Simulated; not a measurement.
CaHBr (layers cut from the bulk crystal), computed twice by G0W0.

The cell holds 6 atoms: 2 Br, 2 Ca and 2 H. Cell: a = 3.730 Å, b = 3.730 Å, c = 33.700 Å, α = 90.0°, β = 90.0°, γ = 90.0°. It derives from CaHBr. Vacuum lies along c.

```xyz
6
Lattice="3.7297 0.0000 0.0000 0.0000 3.7297 0.0000 0.0000 0.0000 33.7000" Properties=species:S:1:pos:R:3
Br    0.0000    1.8649   14.2277
Ca    1.8649    0.0000   15.5729
H     1.8649    1.8649   16.8500
H     0.0000    0.0000   16.8500
Ca    0.0000    1.8649   18.1271
Br    1.8649    0.0000   19.4723
```

The structure was relaxed with PBEsol-D3(BJ). The runs that relaxed it are not among those shown.

The first (start PBEsol, 6×6×1 mesh, 557 empty bands, screening to 65 eV, PAW set soft_1 files; 1 × NVIDIA H100 80GB HBM3 (shared by 6 runs) with 2 threads of AMD EPYC 7R13 (Zen 3), shared host) gave, on its mesh: starting gap 4.08 eV, G0W0 gap 7.04 eV, mean of 1 + 4πα/V (set by the cell height) 1.51, 67 s.

The second gave: starting gap 4.08 eV, G0W0 gap 6.98 eV, mean of 1 + 4πα/V (set by the cell height) 1.53, 27 s.

**Question.** What was changed in the input? Choose among start, files, mesh, bands and cutoff, frequency model or another key.

Changed: empty bands from 557 to 229 and screening cutoff (eV) from 65.0 to 36. The starting gap stayed, which rules out the functional and points to the GW step. Other changes could give like numbers; this is the one that was made.

Limits: not at the basis limit; coarse mesh for a sheet; no spin-orbit coupling.

[Paths, hosts, dates, memory and timing lines, banners, echoed tables and standing remarks are left out of the program output.]

[Logs are printed without paths, hosts, clocks, repeated set-up lines and the standing remarks that a program may print on its own settings, such as how far it seeks lower states.]

[Runs of the session that timed out or met a known fault of the program may be left out.]

[Cells called generated may have been cut or substituted from an entry of the Crystallography Open Database or the Materials Project.]

[Hosts, paths, dates, database ids (printed as entryN), source tags and the programs' standing remarks are cut or masked in the printed files.]
